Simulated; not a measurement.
# Th2TeN2: band edges against volume

How does the volume move the gap of Th2TeN2?

Program: an electronic-structure code. Level of theory: DFT PBEsol, scalar-relativistic, plane waves, PAW. Results are calculated unless marked as measured.

This is a report of a sequence of runs, with most program output left out.

### Step 1. Set-up

The structure is tetragonal, space group I4/mmm (No. 139). The conventional cell has a = 4.094 Å, b = 4.094 Å, c = 13.014 Å, α = 90.00°, β = 90.00°, γ = 90.00°. Th has 4 N at 2.38 Å and 5 Te at 3.54 to 4.48 Å and 9 Th at 3.79 to 4.09 Å nearest. Te has 10 Th at 3.54 to 4.48 Å nearest. N has 4 Th at 2.38 Å nearest. Farther neighbours and most contacts between anions are not listed.

Coordinates:

```cif
data_structure
_symmetry_space_group_name_H-M 'I4/mmm'
_symmetry_Int_Tables_number 139
_cell_length_a 4.0939
_cell_length_b 4.0939
_cell_length_c 13.0140
_cell_angle_alpha 90.000
_cell_angle_beta 90.000
_cell_angle_gamma 90.000
_cell_volume 218.11
loop_
_atom_site_label
_atom_site_type_symbol
_atom_site_symmetry_multiplicity
_atom_site_Wyckoff_symbol
_atom_site_fract_x
_atom_site_fract_y
_atom_site_fract_z
_atom_site_occupancy
Th1 Th 4 e 0.00000 0.00000 0.34400 1
Te1 Te 2 a 0.00000 0.00000 0.00000 1
N1 N 4 d 0.50000 0.00000 0.25000 1
```

### Step 2. Run at the given cell

The cell keeps its given size, so that the results do not carry the functional's error in volume. The ions relax in it.

Contents of input.yaml:

```yaml
crystal:
  lattice:
    - [-2.04695, 2.04695, 6.507]
    - [2.04695, -2.04695, 6.507]
    - [2.04695, 2.04695, -6.507]
  atoms:
    - { symbol: Th, position: [0.344, 0.344, 0.0] }
    - { symbol: Th, position: [0.656, 0.656, 0.0] }
    - { symbol: Te, position: [0.0, 0.0, 0.0] }
    - { symbol: "N", position: [0.25, 0.75, 0.5] }
    - { symbol: "N", position: [0.75, 0.25, 0.5] }
kpoints:
  mp_grid: { grid: [10, 10, 10] }
hamiltonian:
  xc: pbesol
scf:
  occupations: { method: gaussian, width: 0.02 }
output:
  forces: true
  stress: true
  eigenvalues: true
  populations: true
relax:
  adjacent_minimum: "off"
  f_tol: 0.001
  max_steps: 60
```

Command:

```sh
$ dft run input.yaml --threads 4 --pin off --max-ram 9216MiB --backend cpu --events-out ev --progress --plain --runs-dir out
```

Wall time 35 s (4 threads of Arm Neoverse V2, shared host); peak memory 0.63 GiB; 2.3 min of CPU time.

Step by step:

| step | energy less that of the first step (eV) | largest force component (eV/Å) |
| --- | --- | --- |
| 1 | 0.0000 | 2.4333 |
| 2 | 0.0520 | 2.8012 |
| 3 | -0.2309 | 0.0418 |
| 4 | -0.2310 | 0.0017 |
| 5 | -0.2310 | 0.0017 |
| 6 | -0.2310 | 0.0009 |

Relaxation step 2 was tried and not accepted.

The run keeps the 16 symmetry operations that it works with, so distortions that break them were not tested.

The atoms that moved most (Å):

| atom | dx | dy | dz | length |
| --- | --- | --- | --- | --- |
| Th1 | 0.000 | 0.000 | -0.093 | 0.093 |
| Th2 | 0.000 | 0.000 | 0.093 | 0.093 |

Final coordinates:

```xyz
5
Lattice="-2.0469 2.0469 6.5070 2.0469 -2.0469 6.5070 2.0469 2.0469 -6.5070" Properties=species:S:1:pos:R:3 pbc="T T T"
Th    0.0000    0.0000    4.3833
Th    0.0000    0.0000    8.6307
Te    0.0000    0.0000    0.0000
N     2.0469    0.0000    3.2535
N     0.0000    2.0469    3.2535
```

This step gave:

| Quantity | Value |
| --- | --- |
| free energy | -33780.0672 eV |
| pressure | -2.114 GPa |
| energy per atom | -6756.0134 eV |
| volume per atom | 21.81 Å³/atom |
| VBM k | 0, 0, 0 |
| CBM k | 0, 0, 0 |
| gap on the ground-state mesh | 1.570 eV |
| direct gap on the ground-state mesh | 1.570 eV |

The relaxation ends 46 meV an atom lower, with a largest force component of 8.9e-4 eV/Å.

### Step 3. Curvature at the band edges

Central differences along 13 directions give the curvature at each extremum. Two step lengths are used, which the caption names.

Contents of input.yaml:

```yaml
crystal:
  lattice:
    - [-2.04695, 2.04695, 6.507]
    - [2.04695, -2.04695, 6.507]
    - [2.04695, 2.04695, -6.507]
  atoms:
    - { symbol: Th, position: [0.3368163338, 0.3368163338, 0.0] }
    - { symbol: Th, position: [0.6631836662, 0.6631836662, 0.0] }
    - { symbol: Te, position: [0.0, 0.0, 0.0] }
    - { symbol: "N", position: [0.25, 0.75, 0.5] }
    - { symbol: "N", position: [0.75, 0.25, 0.5] }
kpoints:
  mp_grid: { grid: [10, 10, 10] }
hamiltonian:
  xc: pbesol
scf:
  occupations: { method: gaussian, width: 0.01 }
  n_extra_bands: 11
output:
  eigenvalues: true
  eigenstates:
    kpoints:
      - [0.0, 0.0, 0.0]
      - [-0.002606258, 0.002606258, 0.002606258]
      - [0.002606258, -0.002606258, 0.002606258]
      - [0.00828497, 0.00828497, -0.00828497]
      - [0.0, 0.0, 0.003685805]
      - [-0.003685805, 0.003685805, 0.0]
      - [0.004015456, 0.007701261, -0.004015456]
      - [-0.007701261, -0.004015456, 0.007701261]
      [... 204 more points cut here ...]
checkpoint:
  read: start.run
  write: ck
  compress: false
  write_wavefunctions: false
  write_every: 100000
```

Wall time 14 s (4 threads); peak memory 0.66 GiB; 53 s of CPU time.

This step gave:

```yaml
gap: 1.570 eV
least_direct_gap_at_the_extrema: 1.570 eV
```

Principal masses from central differences at 0.008 and 0.03 1/Å; none where several bands meet, where no mass tensor could be fitted or where the gap at the point is too small for a parabola. Band extrema:

| band | point | k1 | k2 | k3 | valleys in the zone | degeneracy | E - E_VBM (eV) | direct gap there (eV) | m1 (m_e) | m2 (m_e) | m3 (m_e) | DOS mass of one valley (m_e) | conductivity mass (m_e) | non-parabolicity (1/eV) |
| --- | --- | --- | --- | --- | --- | --- | --- | --- | --- | --- | --- | --- | --- | --- |
| conduction | Γ | 0 | 0 | 0 | 1 | 1 | 1.57 | 1.57 | 0.416 | 0.416 | 0.736 | 0.504 | 0.487 | - |
| conduction | M | -0.5 | -0.5 | -0.5 | 1 | 1 | 1.668 | 2.082 | 0.182 | 0.182 | 6.34 | 0.594 | 0.269 | - |
| conduction | (-0.86,-0.14,0.5) | 0.1403 | -0.1403 | -0.5 | 4 | 1 | 1.676 | 2.444 | 0.523 | 1.18 | 2.62 | 1.17 | 0.956 | - |
| valence | Γ | 0 | 0 | 0 | 1 | 2 | 0 | 1.57 | - | - | - | - | - | - |

Cartesian directions of the cell. Directional masses, by row:

| band | point | branch from the edge | offset from the edge (eV) | m along 100 (m_e) | m along 010 (m_e) | m along 001 (m_e) | m along 110 (m_e) | m along 101 (m_e) | m along 011 (m_e) | m along 111 (m_e) |
| --- | --- | --- | --- | --- | --- | --- | --- | --- | --- | --- |
| conduction | Γ | 1 | 0 | 0.417 | 0.417 | 0.745 | 0.417 | 0.53 | 0.53 | 0.486 |
| conduction | M | 1 | 0 | 0.183 | 0.183 | 6.69 | 0.181 | 0.354 | 0.354 | 0.268 |
| conduction | M | 2 | 0.0318 | 0.309 | 0.309 | 0.815 | 0.315 | 0.45 | 0.45 | 0.395 |
| conduction | (-0.86,-0.14,0.5) | 1 | 0 | 0.727 | 0.727 | 2.61 | 1.18 | 1.14 | 1.14 | 1.44 |
| valence | Γ | 1 | 0 | 4.72 | 4.72 | 1.01 | 0.417 | 1.66 | 1.66 | 0.518 |
| valence | Γ | 2 | 0 | 0.13 | 0.13 | 1.01 | 0.181 | 0.23 | 0.23 | 0.25 |

The refined gap is 1.570 eV, within a few meV of the value on the ground-state mesh. Spin–orbit coupling is left out, and with these heavy atoms it can move the edges and change the masses.

### Step 4. Another volume, V/V0 1.05

The geometry is relaxed under the constraints or the target pressure that the input names.

The next volume of the series.

The cell differs from the one that the last finished run ended in (a 7.122 → 7.239 Å, b 7.122 → 7.239 Å, c 7.122 → 7.239 Å).

Contents of input.yaml:

```yaml
crystal:
  lattice:
    - [-2.0805125226, 2.0805125226, 6.6136910938]
    - [2.0805125226, -2.0805125226, 6.6136910938]
    - [2.0805125226, 2.0805125226, -6.6136910938]
  atoms:
    - { symbol: Th, position: [0.3368163338, 0.3368163338, 0.0] }
    - { symbol: Th, position: [0.6631836662, 0.6631836662, 0.0] }
    - { symbol: Te, position: [0.0, 0.0, 0.0] }
    - { symbol: "N", position: [0.25, 0.75, 0.5] }
    - { symbol: "N", position: [0.75, 0.25, 0.5] }
kpoints:
  mp_grid: { grid: [10, 10, 10] }
hamiltonian:
  xc: pbesol
scf:
  occupations: { method: gaussian, width: 0.02 }
output:
  forces: true
  stress: true
  eigenvalues: true
relax:
  adjacent_minimum: "off"
  f_tol: 0.001
  max_steps: 60
  cell: { stress_tol: 0.02, fix: [volume] }
```

Elapsed: 57 s, on 4 threads; peak memory 0.66 GiB; 3.7 min of CPU time.

Step by step:

| step | energy less that of the first step (eV) | largest force component (eV/Å) | pressure (GPa) | volume (Å³) |
| --- | --- | --- | --- | --- |
| 1 | 0.0000 | 0.8853 | -7.47 | 114.51 |
| 2 | 0.3314 | 3.1512 | 2.22 | 114.51 |
| 3 | -0.0441 | 0.1254 | -5.51 | 114.51 |
| 4 | -0.0448 | 0.0138 | -5.19 | 114.51 |
| 5 | -0.0448 | 0.0009 | -5.21 | 114.51 |
| 6* | -0.0451 | 0.0009 | -5.20 | 114.51 |
| 7 | -0.0451 | 0.0000 | -5.19 | 114.51 |
| 8* | -0.0451 | 0.0000 | -5.19 | 114.51 |

Relaxation steps marked * repeat the geometry before them on a plane-wave basis chosen anew for their cell, so energy and pressure can jump there. Relaxation step 2 was tried and not accepted.

Forces are held to the 16 operations that the run works with; a distortion that breaks them can't arise in this run.

| conventional cell, symmetrised | before | after | change |
| --- | --- | --- | --- |
| a (Å) | 4.161 | 4.128 | -0.8 % |
| b (Å) | 4.161 | 4.128 | -0.8 % |
| c (Å) | 13.227 | 13.442 | +1.6 % |
| volume (Å³/atom) | 22.90 | 22.90 | +0.0 % |

The atoms that moved most (Å, as changes of fractional coordinates times the final cell):

| atom | dx | dy | dz | length |
| --- | --- | --- | --- | --- |
| Th1 | 0.000 | 0.000 | -0.035 | 0.035 |
| Th2 | 0.000 | 0.000 | 0.035 | 0.035 |

Final coordinates:

```xyz
5
Lattice="-2.0639 2.0639 6.7209 2.0639 -2.0639 6.7209 2.0639 2.0639 -6.7209" Properties=species:S:1:pos:R:3 pbc="T T T"
Th    0.0000    0.0000    4.4922
Th    0.0000    0.0000    8.9496
Te    0.0000    0.0000    0.0000
N     2.0639    0.0000    3.3605
N     0.0000    2.0639    3.3605
```

The relaxation ends with a largest force component of 1.9e-5 eV/Å.

### Step 5. Bands over the whole zone, V/V0 1.05

Transport needs the bands over the whole zone. They are solved at fixed density on 12×12×12 points, with empty bands.

Contents of input.yaml:

```yaml
crystal:
  lattice:
    - [-2.0638502062, 2.0638502062, 6.7209123017]
    - [2.0638502062, -2.0638502062, 6.7209123017]
    - [2.0638502062, 2.0638502062, -6.7209123017]
  atoms:
    - { symbol: Th, position: [0.3341947051, 0.3341947051, 0.0] }
    - { symbol: Th, position: [0.6658052949, 0.6658052949, 0.0] }
    - { symbol: Te, position: [0.0, 0.0, 0.0] }
    - { symbol: "N", position: [0.25, 0.75, 0.5] }
    - { symbol: "N", position: [0.75, 0.25, 0.5] }
kpoints:
  mp_grid: { grid: [10, 10, 10] }
  band_path:
    path:
      - [[0.0, 0.0, 0.0], [0.0, 0.0, 0.5], [0.25, 0.25, 0.25], [0.0, 0.5, 0.0], [0.0, 0.0, 0.0], [0.5, 0.5, -0.5], [0.27357436, 0.72642564, -0.27357436]]
      - [[-0.27357436, 0.27357436, 0.27357436], [0.0, 0.0, 0.0]]
      - [[0.0, 0.0, 0.5], [-0.04714872, 0.04714872, 0.5]]
      - [[0.5, 0.5, -0.04714872], [0.5, 0.5, -0.5]]
    npoints: 8
hamiltonian:
  xc: pbesol
scf:
  occupations: { method: gaussian, width: 0.01 }
  n_extra_bands: 11
output:
  eigenvalues: true
  boltztrap: { nscf_kmesh: [12, 12, 12] }
checkpoint:
  read: start.run
  write: ck
  compress: false
  write_wavefunctions: false
  write_every: 100000
```

The job ended after 14 s (4 threads; peak memory 0.63 GiB; 54 s of CPU time).

The electronic bands at the labelled points (eV, zero at the Fermi level of the run; v1 is the highest filled band, c1 the lowest empty one):

| point | v4 | v3 | v2 | v1 | c1 | c2 | c3 | c4 |
| --- | --- | --- | --- | --- | --- | --- | --- | --- |
| Γ | -2.71 | -1.70 | -0.82 | -0.82 | 0.82 | 1.68 | 1.69 | 1.70 |
| halfway | -2.65 | -2.64 | -2.03 | -1.58 | 1.23 | 1.86 | 1.92 | 1.98 |
| X | -2.67 | -2.05 | -1.96 | -1.94 | 1.01 | 1.51 | 1.60 | 2.12 |
| halfway | -2.67 | -2.08 | -1.95 | -1.95 | 1.01 | 1.55 | 1.59 | 1.88 |
| P | -2.67 | -2.11 | -1.95 | -1.95 | 1.01 | 1.58 | 1.68 | 1.68 |
| halfway | -2.43 | -2.39 | -2.18 | -1.95 | 1.12 | 1.75 | 1.82 | 2.00 |
| N | -2.95 | -2.52 | -2.36 | -1.06 | 1.43 | 1.71 | 1.90 | 2.13 |
| halfway | -2.89 | -2.36 | -1.71 | -0.90 | 1.25 | 1.63 | 2.06 | 2.20 |
| Γ | -2.71 | -1.70 | -0.82 | -0.82 | 0.82 | 1.68 | 1.69 | 1.70 |
| halfway | -2.55 | -2.41 | -0.97 | -0.97 | 0.93 | 1.20 | 1.69 | 2.12 |
| M | -2.38 | -2.38 | -1.14 | -1.14 | 0.92 | 0.98 | 1.69 | 2.27 |
| halfway | -2.84 | -2.76 | -1.54 | -1.22 | 1.37 | 2.06 | 2.12 | 2.13 |
| S | -2.90 | -2.63 | -2.28 | -1.12 | 1.67 | 1.68 | 1.88 | 2.25 |
| jump to S0 | -2.90 | -2.63 | -2.28 | -1.12 | 1.67 | 1.68 | 1.88 | 2.25 |
| halfway | -3.03 | -2.16 | -1.84 | -0.85 | 1.28 | 1.59 | 2.02 | 2.22 |
| Γ | -2.71 | -1.70 | -0.82 | -0.82 | 0.82 | 1.68 | 1.69 | 1.70 |
| jump to X | -2.67 | -2.05 | -1.96 | -1.94 | 1.01 | 1.51 | 1.60 | 2.12 |
| halfway | -2.67 | -2.04 | -1.97 | -1.93 | 1.00 | 1.51 | 1.60 | 2.12 |
| R | -2.64 | -2.03 | -2.01 | -1.88 | 0.98 | 1.51 | 1.61 | 2.11 |
| jump to G | -2.64 | -2.03 | -2.01 | -1.88 | 0.98 | 1.51 | 1.61 | 2.11 |
| halfway | -2.24 | -2.03 | -1.81 | -1.68 | 1.54 | 1.99 | 2.10 | 2.14 |
| M | -2.38 | -2.38 | -1.14 | -1.14 | 0.92 | 0.98 | 1.69 | 2.27 |

The path shows a direct gap of 1.65 eV (valence top at Γ, conduction bottom at Γ).

### Step 6. Curvature at the band edges, V/V0 1.05

input.yaml, the sections that differ from step 5:

```yaml
kpoints:
  mp_grid: { grid: [10, 10, 10] }
output:
  eigenvalues: true
  eigenstates:
    kpoints:
      - [0.0, 0.0, 0.0]
      - [-0.002627776, 0.002627776, 0.002627776]
      - [0.002627776, -0.002627776, 0.002627776]
      - [0.008557331, 0.008557331, -0.008557331]
      - [0.0, 0.0, 0.003716236]
      - [-0.003716236, 0.003716236, 0.0]
      - [0.004192829, 0.007909065, -0.004192829]
      - [-0.007909065, -0.004192829, 0.007909065]
      [... 204 more points cut here ...]
# crystal, hamiltonian, scf, checkpoint: as in step 5
```

It took 14 s on 4 threads; peak memory 0.68 GiB.

At V/V0 = 1.05 the gap is 1.65 eV, from Γ to Γ, against 1.57 eV (Γ to Γ) at 1.

### Step 7. Another volume, V/V0 1.025

The cell differs from the one that the last finished run ended in (a 7.327 → 7.181 Å, b 7.327 → 7.181 Å, c 7.327 → 7.181 Å, α 147.3 → 146.6°, β 147.3 → 146.6°, γ 46.9 → 48.0°).

Contents of input.yaml:

```yaml
crystal:
  lattice:
    - [-2.0638677093, 2.0638677093, 6.5607792983]
    - [2.0638677093, -2.0638677093, 6.5607792983]
    - [2.0638677093, 2.0638677093, -6.5607792983]
  atoms:
    - { symbol: Th, position: [0.3368163338, 0.3368163338, 0.0] }
    - { symbol: Th, position: [0.6631836662, 0.6631836662, 0.0] }
    - { symbol: Te, position: [0.0, 0.0, 0.0] }
    - { symbol: "N", position: [0.25, 0.75, 0.5] }
    - { symbol: "N", position: [0.75, 0.25, 0.5] }
kpoints:
  mp_grid: { grid: [10, 10, 10] }
hamiltonian:
  xc: pbesol
scf:
  occupations: { method: gaussian, width: 0.02 }
output:
  forces: true
  stress: true
  eigenvalues: true
  write_density: true
  write_potential: true
  elf: true
  volumetric_format: npy
relax:
  adjacent_minimum: "off"
  f_tol: 0.001
  max_steps: 60
  cell: { stress_tol: 0.02, fix: [volume] }
```

Elapsed: 71 s, on 4 threads; peak memory 0.66 GiB.

Relaxation path:

| step | energy less that of the first step (eV) | largest force component (eV/Å) | pressure (GPa) | volume (Å³) |
| --- | --- | --- | --- | --- |
| 1 | 0.0000 | 0.4637 | -4.97 | 111.78 |
| 2 | 0.0733 | 1.5281 | -0.17 | 111.78 |
| 3 | -0.0140 | 0.0619 | -3.87 | 111.78 |
| 4 | -0.0144 | 0.0025 | -3.68 | 111.78 |
| 5 | -0.0144 | 0.0015 | -3.68 | 111.78 |
| 6 | -0.0144 | 0.0000 | -3.68 | 111.78 |
| 7* | -0.0145 | 0.0000 | -3.68 | 111.78 |
| 8 | -0.0145 | 0.0000 | -3.67 | 111.78 |
| 9* | -0.0145 | 0.0000 | -3.67 | 111.78 |

Relaxation steps marked * repeat the geometry before them on a plane-wave basis chosen anew for their cell, so energy and pressure can jump there. Relaxation step 2 was tried and not accepted.

Forces are held to the 16 operations that the run works with; a distortion that breaks them can't arise in this run.

| conventional cell, symmetrised | before | after | change |
| --- | --- | --- | --- |
| a (Å) | 4.128 | 4.105 | -0.5 % |
| b (Å) | 4.128 | 4.105 | -0.5 % |
| c (Å) | 13.122 | 13.267 | +1.1 % |
| volume (Å³/atom) | 22.36 | 22.36 | -0.0 % |

The atoms that moved most (Å, as changes of fractional coordinates times the final cell):

| atom | dx | dy | dz | length |
| --- | --- | --- | --- | --- |
| Th2 | 0.000 | 0.000 | 0.017 | 0.017 |
| Th1 | 0.000 | 0.000 | -0.017 | 0.017 |

Final coordinates:

```xyz
5
Lattice="-2.0525 2.0525 6.6334 2.0525 -2.0525 6.6334 2.0525 2.0525 -6.6334" Properties=species:S:1:pos:R:3 pbc="T T T"
Th    0.0000    0.0000    4.4511
Th    0.0000    0.0000    8.8158
Te    0.0000    0.0000    0.0000
N     2.0525    0.0000    3.3167
N     0.0000    2.0525    3.3167
```

The relaxation ends with a largest force component of 2.0e-5 eV/Å.

### Step 8. Bands over the whole zone, V/V0 1.025

Contents of input.yaml:

```yaml
crystal:
  lattice:
    - [-2.0525336853, 2.0525336853, 6.6334361689]
    - [2.0525336853, -2.0525336853, 6.6334361689]
    - [2.0525336853, 2.0525336853, -6.6334361689]
  atoms:
    - { symbol: Th, position: [0.3355027839, 0.3355027839, 0.0] }
    - { symbol: Th, position: [0.6644972161, 0.6644972161, 0.0] }
    - { symbol: Te, position: [0.0, 0.0, 0.0] }
    - { symbol: "N", position: [0.25, 0.75, 0.5] }
    - { symbol: "N", position: [0.75, 0.25, 0.5] }
kpoints:
  mp_grid: { grid: [10, 10, 10] }
  band_path:
    path:
      - [[0.0, 0.0, 0.0], [0.0, 0.0, 0.5], [0.25, 0.25, 0.25], [0.0, 0.5, 0.0], [0.0, 0.0, 0.0], [0.5, 0.5, -0.5], [0.27393555, 0.72606445, -0.27393555]]
      - [[-0.27393555, 0.27393555, 0.27393555], [0.0, 0.0, 0.0]]
      - [[0.0, 0.0, 0.5], [-0.04787111, 0.04787111, 0.5]]
      - [[0.5, 0.5, -0.04787111], [0.5, 0.5, -0.5]]
    npoints: 8
hamiltonian:
  xc: pbesol
scf:
  occupations: { method: gaussian, width: 0.01 }
  n_extra_bands: 11
output:
  eigenvalues: true
  boltztrap: { nscf_kmesh: [12, 12, 12] }
checkpoint:
  read: start.run
  write: ck
  compress: false
  write_wavefunctions: false
  write_every: 100000
```

The job ended after 15 s (4 threads; peak memory 0.63 GiB; 57 s of CPU time).

Electronic bands along the path, in eV, zero at the Fermi level of the run; v1 is the highest filled band, c1 the lowest empty one:

| point | v4 | v3 | v2 | v1 | c1 | c2 | c3 | c4 |
| --- | --- | --- | --- | --- | --- | --- | --- | --- |
| Γ | -2.71 | -1.64 | -0.81 | -0.81 | 0.81 | 1.70 | 1.74 | 1.80 |
| halfway | -2.71 | -2.68 | -2.00 | -1.51 | 1.23 | 1.94 | 2.01 | 2.07 |
| X | -2.60 | -2.04 | -1.89 | -1.88 | 1.05 | 1.60 | 1.72 | 2.23 |
| halfway | -2.60 | -2.08 | -1.89 | -1.88 | 1.05 | 1.65 | 1.72 | 1.98 |
| P | -2.60 | -2.12 | -1.88 | -1.88 | 1.05 | 1.71 | 1.77 | 1.77 |
| halfway | -2.47 | -2.34 | -2.12 | -1.91 | 1.13 | 1.88 | 1.91 | 2.09 |
| N | -2.88 | -2.50 | -2.31 | -1.11 | 1.50 | 1.73 | 1.94 | 2.18 |
| halfway | -2.92 | -2.31 | -1.65 | -0.92 | 1.25 | 1.70 | 2.14 | 2.30 |
| Γ | -2.71 | -1.64 | -0.81 | -0.81 | 0.81 | 1.70 | 1.74 | 1.80 |
| halfway | -2.52 | -2.38 | -0.97 | -0.97 | 0.92 | 1.19 | 1.80 | 2.19 |
| M | -2.33 | -2.33 | -1.16 | -1.16 | 0.92 | 0.95 | 1.80 | 2.35 |
| halfway | -2.80 | -2.79 | -1.47 | -1.27 | 1.37 | 2.15 | 2.16 | 2.24 |
| S | -2.88 | -2.57 | -2.23 | -1.19 | 1.70 | 1.75 | 1.93 | 2.36 |
| jump to S0 | -2.88 | -2.57 | -2.23 | -1.19 | 1.70 | 1.75 | 1.93 | 2.36 |
| halfway | -3.07 | -2.10 | -1.80 | -0.87 | 1.28 | 1.66 | 2.10 | 2.28 |
| Γ | -2.71 | -1.64 | -0.81 | -0.81 | 0.81 | 1.70 | 1.74 | 1.80 |
| jump to X | -2.60 | -2.04 | -1.89 | -1.88 | 1.05 | 1.60 | 1.72 | 2.23 |
| halfway | -2.60 | -2.02 | -1.91 | -1.86 | 1.04 | 1.60 | 1.72 | 2.23 |
| R | -2.57 | -1.99 | -1.97 | -1.81 | 1.01 | 1.60 | 1.73 | 2.23 |
| jump to G | -2.57 | -1.99 | -1.97 | -1.81 | 1.01 | 1.60 | 1.73 | 2.23 |
| halfway | -2.25 | -2.02 | -1.75 | -1.62 | 1.53 | 2.07 | 2.16 | 2.24 |
| M | -2.33 | -2.33 | -1.16 | -1.16 | 0.92 | 0.95 | 1.80 | 2.35 |

On this path the gap is direct, 1.61 eV, with the valence top at Γ and the conduction bottom at Γ.

### Step 9. Curvature at the band edges, V/V0 1.025

input.yaml, the sections that differ from step 8:

```yaml
kpoints:
  mp_grid: { grid: [10, 10, 10] }
output:
  eigenvalues: true
  eigenstates:
    kpoints:
      - [0.0, 0.0, 0.0]
      - [-0.002613367, 0.002613367, 0.002613367]
      - [0.002613367, -0.002613367, 0.002613367]
      - [0.008445953, 0.008445953, -0.008445953]
      - [0.0, 0.0, 0.003695859]
      - [-0.003695859, 0.003695859, 0.0]
      - [0.004124261, 0.00782012, -0.004124261]
      - [-0.00782012, -0.004124261, 0.00782012]
      [... 204 more points cut here ...]
# crystal, hamiltonian, scf, checkpoint: as in step 8
```

Run time: 15 s. Hardware: 4 threads; peak memory 0.67 GiB.

At V/V0 = 1.025 the gap is 1.61 eV, from Γ to Γ, against 1.65 eV (Γ to Γ) at 1.05.

(Part 1 of 2 ends here.)

[Launcher and loader lines and one remark on files are left out of these logs.]

[Logs are printed without paths, hosts, clocks, repeated set-up lines and the standing remarks that a program may print on its own settings, such as how far it seeks lower states.]

[Hosts, paths, dates, database ids (printed as entryN), source tags and the programs' standing remarks are cut or masked in the printed files.]
